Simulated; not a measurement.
# GeRh: which magnetic order is lowest

Aim: find out whether GeRh carries moments, and which collinear order costs least.

Main program and level: unnamed code; PBE; plane-wave spin-polarised DFT, collinear, PAW, self-consistent single point; PAW set soft_1.

## 1. Starting point

It takes space group P2_13 (No. 198, cubic). Conventional cell: a = 4.908 Å, b = 4.908 Å, c = 4.908 Å, α = 90.00°, β = 90.00°, γ = 90.00°. Nearest to Ge lie 4 Rh at 2.42 to 2.47 Å. Nearest to Rh lie 4 Ge at 2.42 to 2.47 Å. Farther neighbours are not listed.

Structure file:

```cif
data_structure
_symmetry_space_group_name_H-M 'P2_13'
_symmetry_Int_Tables_number 198
_cell_length_a 4.9084
_cell_length_b 4.9084
_cell_length_c 4.9084
_cell_angle_alpha 90.000
_cell_angle_beta 90.000
_cell_angle_gamma 90.000
_cell_volume 118.25
loop_
_atom_site_label
_atom_site_type_symbol
_atom_site_symmetry_multiplicity
_atom_site_Wyckoff_symbol
_atom_site_fract_x
_atom_site_fract_y
_atom_site_fract_z
_atom_site_occupancy
Ge1 Ge 4 a 0.16628 0.33372 0.66628 1
Rh1 Rh 4 a 0.88221 0.61779 0.38221 1
```

## 2. Run 1 (ferro ++++)

The first start has every moment pointing the same way.

File input.yaml:

```yaml
crystal:
  lattice:
    - [4.90838903, 0.0, 0.0]
    - [0.0, 4.90838903, 0.0]
    - [0.0, 0.0, 4.90838903]
  atoms:
    - { symbol: Ge, position: [0.16628187, 0.33371813, 0.66628187] }
    - { symbol: Ge, position: [0.33371813, 0.66628187, 0.16628187] }
    - { symbol: Ge, position: [0.66628187, 0.16628187, 0.33371813] }
    - { symbol: Ge, position: [0.83371813, 0.83371813, 0.83371813] }
    - { symbol: Rh, position: [0.88220944, 0.61779056, 0.38220944], spin: 1.0 }
    - { symbol: Rh, position: [0.61779056, 0.38220944, 0.88220944], spin: 1.0 }
    - { symbol: Rh, position: [0.38220944, 0.88220944, 0.61779056], spin: 1.0 }
    - { symbol: Rh, position: [0.11779056, 0.11779056, 0.11779056], spin: 1.0 }
magnetization:
  spin_polarized: true
kpoints:
  mp_grid: { grid: [6, 6, 6] }
hamiltonian:
  xc: pbe
  pseudopotentials: { kind: paw, paw: { folder: soft_1 } }
scf:
  occupations: { method: fermi_dirac, width: 0.05 }
  lower_state_search: "off"
checkpoint:
  write: ground.run
  compress: false
  write_wavefunctions: false
  write_every: 100000
```

The run is started by

```
$ dft run input.yaml --threads 4 --pin off --max-ram 15360MiB --backend cpu --events-out ev --progress --plain --runs-dir out
```

Numbers of over 12 decimals in the logs are rounded to 6 here.

Output:

```text
Engine: dft, aarch64-unknown-linux-gnu
Pseudopotentials: kind: paw
Pseudopotential: Ge, paw, valence charge 14, recommended cutoff 420 eV (normal), soft_1/Ge.paw
Pseudopotential: Rh, paw, valence charge 17, recommended cutoff 420 eV (normal), soft_1/Rh.paw
Functional definition: PBE
  parameter kappa = 0.804
  parameter beta = 0.066725
  exchange = pbe_x(kappa = kappa, mu = beta*pi^2/3)
  correlation = pbe_c(beta = beta)
Crystal: 8 atoms, lattice volume = 118.254 Å³
Basis set: ecut = 420 eV, 2325 PW (Γ)
Bands: 77, of which v1, the nominal top of the filled ones, is band 62 counted from 1 (61 counted from 0)
Symmetry: 12 space group operations
Space group: P213 (ITA 198), of the structure as read, at distance tolerance 4.9e-5 Å
Magnetic group: BNS 198.9 (UNI 1511), of the structure as read, at distance tolerance 4.9e-5 Å
k-points: 24 of 216 (time reversal used)
Non-local potential: Ge, projectors of the file, l = 0: 2, l = 1: 2, l = 2: 3, l = 3: 1
Non-local potential: Rh, projectors of the file, l = 0: 3, l = 1: 2, l = 2: 2, l = 3: 1
PAW form: soft (Blöchl's): semilocal exchange-correlation on the pseudo side does not see the compensation charge
PAW one-centre angular grid: Ge, 590 points (default); XC on 64 Gauss nodes
PAW one-centre angular grid: Rh, 590 points (default); XC on 64 Gauss nodes
Initial density: superposition of atomic densities (chi_scale 0.1, normalization cell)
Starting moments: Σ|m| = 4 μB on 4 of 8 sites
Initial wavefunctions: pseudopotential atomic-orbital guess
Functional: x = pbe(κ = 0.804, μ = 0.219515), c = pbe(β = 0.066725)
SCF iter   1: F=—  HF=-42796.264878 eV  |F-HF|=—  |Δ(HF+E_count)|=         —  Δρ=6.68e-2 (↑6.68e-2 ↓2.88e-2)  dr2=4.87e0  dr2_m=1.66e0  M=0.517 μB ∫|m|=1.054 μB  β_m=0.30  ethr=3.10e-3  ⟨swp⟩=5.9  Hψ=12239  notcnv=0  defer=15
preconditioner: auto → Kerker (q_TF=auto, 2.750 Å⁻¹)  [metal: Δε(μ)=0.054 eV  Ē_g=17.449 eV  σ=0.050 eV  W_gap=0.26  n_scr=32 (ndim 8)  ℏωp=32.8 eV  f_vac=0.000  D(μ)=4.22/eV (n_scr^D=26)]
spin=Collinear: Kerker preconditioning applied to the charge; magnetization (m = ρ↑ − ρ↓) channel mixes plain (no charge-response kernel on spin).
SCF iter   2: F=—  HF=-42795.725164 eV  |F-HF|=—  |Δ(HF+E_count)|=   5.40e-1  Δρ=4.41e-2 (↑4.41e-2 ↓2.69e-2)  dr2=1.56e0  dr2_m=1.01e0  M=0.287 μB ∫|m|=0.781 μB  β_m=0.30  ethr=3.10e-3  ⟨swp⟩=2.0  Hψ=4671  notcnv=0  defer=286
SCF iter   3: F=—  HF=-42795.564854 eV  |F-HF|=—  |Δ(HF+E_count)|=   1.60e-1  Δρ=2.68e-2 (↑2.32e-2 ↓2.68e-2)  dr2=4.09e-1  dr2_m=5.83e-1  M=0.179 μB ∫|m|=0.598 μB  β_m=0.30  ethr=1.26e-3  ⟨swp⟩=2.0  Hψ=4752  notcnv=0  defer=286
SCF iter   4: F=—  HF=-42795.561723 eV  |F-HF|=—  |Δ(HF+E_count)|=   3.13e-3  Δρ=1.85e-2 (↑1.85e-2 ↓1.65e-2)  dr2=1.63e-2  dr2_m=3.29e-1  M=0.127 μB ∫|m|=0.476 μB  β_m=0.30  ethr=3.30e-4  ⟨swp⟩=2.6  Hψ=5695  notcnv=0  defer=288
SCF iter   5: F=—  HF=-42795.601201 eV  |F-HF|=—  |Δ(HF+E_count)|=   3.95e-2  Δρ=1.33e-2 (↑1.33e-2 ↓1.30e-2)  dr2=6.05e-3  dr2_m=1.85e-1  M=0.095 μB ∫|m|=0.377 μB  β_m=0.30  ethr=1.31e-5  ⟨swp⟩=2.5  Hψ=6168  notcnv=0  defer=288
SCF iter   6: F=—  HF=-42795.626364 eV  |F-HF|=—  |Δ(HF+E_count)|=   2.52e-2  Δρ=1.00e-2 (↑1.00e-2 ↓9.62e-3)  dr2=4.88e-4  dr2_m=1.05e-1  M=0.074 μB ∫|m|=0.300 μB  β_m=0.30  ethr=4.88e-6  ⟨swp⟩=2.0  Hψ=6419  notcnv=0  defer=288
SCF iter   7: F=—  HF=-42795.639428 eV  |F-HF|=—  |Δ(HF+E_count)|=   1.31e-2  Δρ=7.43e-3 (↑7.40e-3 ↓7.43e-3)  dr2=1.04e-4  dr2_m=5.95e-2  M=0.058 μB ∫|m|=0.239 μB  β_m=0.30  ethr=3.94e-7  ⟨swp⟩=2.0  Hψ=6036  notcnv=0  defer=288
Mixer restart at iter 7: flushing history
spin-set hold released at iteration 7 (site moments contracting): the magnetisation degrees of freedom join the quasi-Newton model from the next iteration; the mixer history was flushed
SCF iter   8: F=—  HF=-42795.647407 eV  |F-HF|=—  |Δ(HF+E_count)|=   7.98e-3  Δρ=5.62e-3 (↑5.61e-3 ↓5.62e-3)  dr2=7.43e-5  dr2_m=3.42e-2  M=0.045 μB ∫|m|=0.190 μB  β_m=0.65  ethr=8.41e-8  ⟨swp⟩=2.2  Hψ=6144  notcnv=0  defer=288
SCF iter   9: F=—  HF=-42795.658833 eV  |F-HF|=—  |Δ(HF+E_count)|=   1.14e-2  Δρ=2.96e-4 (↑2.47e-4 ↓2.96e-4)  dr2=1.85e-5  dr2_m=7.65e-5  M=0.002 μB ∫|m|=0.021 μB  β_m=0.68  ethr=5.99e-8  ⟨swp⟩=3.0  Hψ=7496  notcnv=0  defer=288
SCF iter  10: F=—  HF=-42795.658920 eV  |F-HF|=—  |Δ(HF+E_count)|=   8.70e-5  Δρ=1.26e-4 (↑1.26e-4 ↓1.04e-4)  dr2=4.27e-6  dr2_m=1.36e-5  M=0.001 μB ∫|m|=0.009 μB  β_m=0.73  ethr=1.49e-8  ⟨swp⟩=2.0  Hψ=6018  notcnv=0  defer=288
SCF iter  11: F=—  HF=-42795.658938 eV  |F-HF|=—  |Δ(HF+E_count)|=   1.86e-5  Δρ=5.06e-5 (↑4.09e-5 ↓5.06e-5)  dr2=1.32e-6  dr2_m=2.04e-6  M=0.000 μB ∫|m|=0.004 μB  β_m=0.78  ethr=3.44e-9  ⟨swp⟩=2.1  Hψ=6090  notcnv=0  defer=288
iter 12 did not close the SCF: its close was put off for a magnetic moment that had not settled (scf_convergence_deferred on its scf_iter line)
SCF iter  12: F=-42795.658941 eV  HF=-42795.658941 eV  |F-HF|=1.13e-8  |Δ(HF+E_count)|=   3.15e-6  Δρ=5.24e-6 (↑5.24e-6 ↓4.41e-6)  dr2=7.19e-8  dr2_m=7.46e-9  M=0.000 μB ∫|m|=0.000 μB  β_m=0.87  ethr=8.06e-11  ⟨swp⟩=1.6  Hψ=11172  notcnv=0
iter 13 did not close the SCF: its close was put off for a magnetic moment that had not settled (scf_convergence_deferred on its scf_iter line)
SCF iter  13: F=-42795.658941 eV  HF=-42795.658941 eV  |F-HF|=1.76e-8  |Δ(HF+E_count)|=   1.24e-8  Δρ=2.20e-6 (↑2.20e-6 ↓1.90e-6)  dr2=2.65e-8  dr2_m=4.00e-10  M=0.000 μB ∫|m|=0.000 μB  β_m=0.84  ethr=5.80e-11  ⟨swp⟩=1.0  Hψ=9794  notcnv=0
SCF iter  14: F=-42795.658941 eV  HF=-42795.658941 eV  |F-HF|=8.00e-10  |Δ(HF+E_count)|=   4.08e-9  Δρ=6.79e-7 (↑6.79e-7 ↓6.24e-7)  dr2=2.70e-9  dr2_m=6.95e-11  M=-0.000 μB ∫|m|=0.000 μB  ethr=2.14e-11  ⟨swp⟩=1.0  Hψ=9337  notcnv=0
WARN: the starting moments were not kept: the SCF closed with an absolute magnetisation of 1.8e-5 μB, where they sum to 4 μB in size (4 sites). That is at most 0.1 of that sum. Measured as dr2_m measures the in/out step, that magnetisation stands 2.0e-11 eV from none, at or under the dr2_threshold of 1.0e-7 eV: it is no larger than a step whose dr2_m would equal this threshold. The system may hold no moment; this SCF [...]
SCF 1 converged in 14 iterations: F = -42795.658941 eV  dr2 = 2.70e-9
  greatest PAW one-centre occupation: 1.000 electrons in one spin orbital (limit 2), on the Rh atom at site 7 (counted from 0), in its partial waves of l = 0
SCF converged after 14 iterations
Magnetization: -0.0000 μB (62.0000 up, 62.0000 down)
Absolute magnetization: 0.0000 μB (∫|ρ↑−ρ↓|, with the PAW one-centre terms)
Spin contamination: 0.0000 ħ² per cell (⟨S²⟩ above its minimum at these occupations)
Per-site moments (μB) at R_I (Å): [(5.500954428366772e-7, 0.996214), (5.500954426746961e-7, 0.996214), (5.500954428416446e-7, 0.996214), (5.500954431507045e-7, 0.996214), (-2.541154650810564e-6, 0.996214), (-2.5411546504146814e-6, 0.996214), (-2.5411546501907086e-6, 0.996214), (-2.5411546506450536e-6, 0.996214)]
Free energy (F): -42795.658941 eV
Harris-Foulkes:  -42795.658941 eV  (|F-HF|=8.00e-10)
Internal energy: -42795.648122 eV  (E = F + TS)
E sigma→0 (E₀):  -42795.653532 eV
Entropy (-TS):   -0.010820 eV (-1.352 meV/atom)
Fermi energy:    17.791113 eV
--- Per-component energies (eV) ---
  E_band       = -743.382140
  E_kinetic    = 2531.727557
  E_local      = -13570.746086  (includes V_loc(G=0)·N_el)
  E_nonlocal   = 2072.762940
  E_hartree    = 5914.827617
  E_xc         = -1097.426091
  E_vxc        = -1278.673995  (∫ρ·V_xc dr)
  E_paw        = -22472.373612  (= ΣΔE_a)
  E_vpaw       = -2328.106205  (= ΣTr[D̂ρ^β])
  E_aug_tail   = 0.000319  (compensation charges beyond the density's cutoff)
  E_ewald      = -16174.420766
  E_smearing   = -0.010820  (= −TS)
  E_closure    = -0.000000  (closes the sum)
  Σ components = -42795.658941   (vs F -42795.658941, Δ=0.00e0)
```

It took 15 s on 4 threads of Arm Neoverse V2, shared host; peak memory 0.67 GiB; 59 s of CPU time.

The site moment vanishes on all atoms.

The run ends non-magnetic by the rule used here (no moment over 0.15 μB; the largest is 0.000).

## 3. Order 2, typed as antiferro ++−−

Now an order with opposed moments, at the same cutoff and smearing.

input.yaml: that of step 2 with these lines changed.

```diff
@@ -12,4 +12,4 @@
     - { symbol: Rh, position: [0.61779056, 0.38220944, 0.88220944], spin: 1.0 }
-    - { symbol: Rh, position: [0.38220944, 0.88220944, 0.61779056], spin: 1.0 }
-    - { symbol: Rh, position: [0.11779056, 0.11779056, 0.11779056], spin: 1.0 }
+    - { symbol: Rh, position: [0.38220944, 0.88220944, 0.61779056], spin: -1.0 }
+    - { symbol: Rh, position: [0.11779056, 0.11779056, 0.11779056], spin: -1.0 }
 magnetization:
```

Output:

```text
[...]
Crystal: 8 atoms, lattice volume = 118.254 Å³
Basis set: ecut = 420 eV, 2325 PW (Γ)
Bands: 77, of which v1, the nominal top of the filled ones, is band 62 counted from 1 (61 counted from 0)
Symmetry: 2 space group operations
[...]
k-points: 80 of 216 (time reversal used)
[...]
Starting moments: Σ|m| = 4 μB on 4 of 8 sites
Starting magnetic order: altermagnet, d-wave, planar spin-momentum locking; spin-degenerate planes through Γ normal to [0 1 0], [1 0 0] of the run's lattice
[...]
SCF iter   1: F=—  HF=-42796.344706 eV  |F-HF|=—  |Δ(HF+E_count)|=         —  Δρ=4.91e-2 (↑4.91e-2 ↓4.91e-2)  dr2=4.91e0  dr2_m=1.39e0  M=-0.000 μB ∫|m|=1.225 μB  β_m=0.30  ethr=3.10e-3  ⟨swp⟩=5.5  Hψ=39606  notcnv=0  defer=192
[...]
SCF iter  14: F=-42795.658941 eV  HF=-42795.658941 eV  |F-HF|=1.24e-9  |Δ(HF+E_count)|=  3.13e-10  Δρ=6.88e-7 (↑6.03e-7 ↓6.88e-7)  dr2=2.86e-9  dr2_m=4.65e-11  M=-0.000 μB ∫|m|=0.000 μB  ethr=2.01e-11  ⟨swp⟩=1.0  Hψ=31644  notcnv=0
[...]
SCF 1 converged in 14 iterations: F = -42795.658941 eV  dr2 = 2.86e-9
[...]
SCF converged after 14 iterations
Magnetization: -0.0000 μB (62.0000 up, 62.0000 down)
Absolute magnetization: 0.0000 μB (∫|ρ↑−ρ↓|, with the PAW one-centre terms)
[...]
Per-site moments (μB) at R_I (Å): [(1.9383069071836734e-7, 0.996214), (1.9383069069028987e-7, 0.996214), (-1.9355941362534035e-7, 0.996214), (-1.935594134163312e-7, 0.996214), (-1.891971407986068e-6, 0.996214), (-1.891971407729077e-6, 0.996214), (1.8909428979569681e-6, 0.996214), (1.890942897745384e-6, 0.996214)]
Free energy (F): -42795.658941 eV
[...]
Internal energy: -42795.648122 eV  (E = F + TS)
E sigma→0 (E₀):  -42795.653532 eV
Entropy (-TS):   -0.010820 eV (-1.352 meV/atom)
Fermi energy:    17.791114 eV
[...]
```

Run time: 51 s. Hardware: 4 threads; peak memory 1.2 GiB.

The site moment vanishes on all atoms.

The run ends non-magnetic by the rule used here (no moment over 0.15 μB; the largest is 0.000).

## 4. Run 3 (ferri +++−)

The density is converged from the given moments; the state reached depends on that start.

input.yaml: that of step 3 with these lines changed.

```diff
@@ -12,3 +12,3 @@
     - { symbol: Rh, position: [0.61779056, 0.38220944, 0.88220944], spin: 1.0 }
-    - { symbol: Rh, position: [0.38220944, 0.88220944, 0.61779056], spin: -1.0 }
+    - { symbol: Rh, position: [0.38220944, 0.88220944, 0.61779056], spin: 1.0 }
     - { symbol: Rh, position: [0.11779056, 0.11779056, 0.11779056], spin: -1.0 }
```

Output:

```text
[...]
Crystal: 8 atoms, lattice volume = 118.254 Å³
Basis set: ecut = 420 eV, 2325 PW (Γ)
Bands: 77, of which v1, the nominal top of the filled ones, is band 62 counted from 1 (61 counted from 0)
Symmetry: 3 space group operations
[...]
k-points: 40 of 216 (time reversal used)
[...]
Starting moments: Σ|m| = 4 μB on 4 of 8 sites
[...]
Free energy (F): -42795.658941 eV
[...]
Internal energy: -42795.648122 eV  (E = F + TS)
E sigma→0 (E₀):  -42795.653532 eV
Entropy (-TS):   -0.010820 eV (-1.352 meV/atom)
Fermi energy:    17.791118 eV
[...]
[key lines of the parts left out:]
SCF converged after 16 iterations
Magnetization: -0.0000 μB (62.0000 up, 62.0000 down)
```

Elapsed: 27 s, on 4 threads; peak memory 0.82 GiB.

The site moment vanishes on all atoms.

The run ends non-magnetic by the rule used here (no moment over 0.15 μB; the largest is 0.000).

## 5. Results

```
lowest state found        : non-magnetic
starts that kept a moment : 0 of 3
```

**Reading.** None of the 3 starts keeps a moment, so these runs find no magnetism at this level; orders in larger cells may still exist. The runs' energies spread over under 0.001 meV an atom.

What this leaves open: Only free energies at a smearing of 0.05 eV are compared; with states at the Fermi level the differences shift at zero width. Only the starts of this study were tried; further patterns, canted and longer-period orders are not in the ranking. The cell is a computed entry of a database, at its computed volume; whether it is the phase that this substance takes at low temperature was not checked, so the results belong to this structure alone. The program's own search for lower states was off in the run that this rests on.

[Logs and program files are shortened in this print: banners, set-up blocks, solver, clock and traceback lines can be left out without a mark of their own.]

[Logs are printed without paths, hosts, clocks, repeated set-up lines and the standing remarks that a program may print on its own settings, such as how far it seeks lower states.]

[Hosts, paths, dates, database ids (printed as entryN), source tags and the programs' standing remarks are cut or masked in the printed files.]

[Where a cell is said to come from a database of computed structures, the database is the Materials Project.]
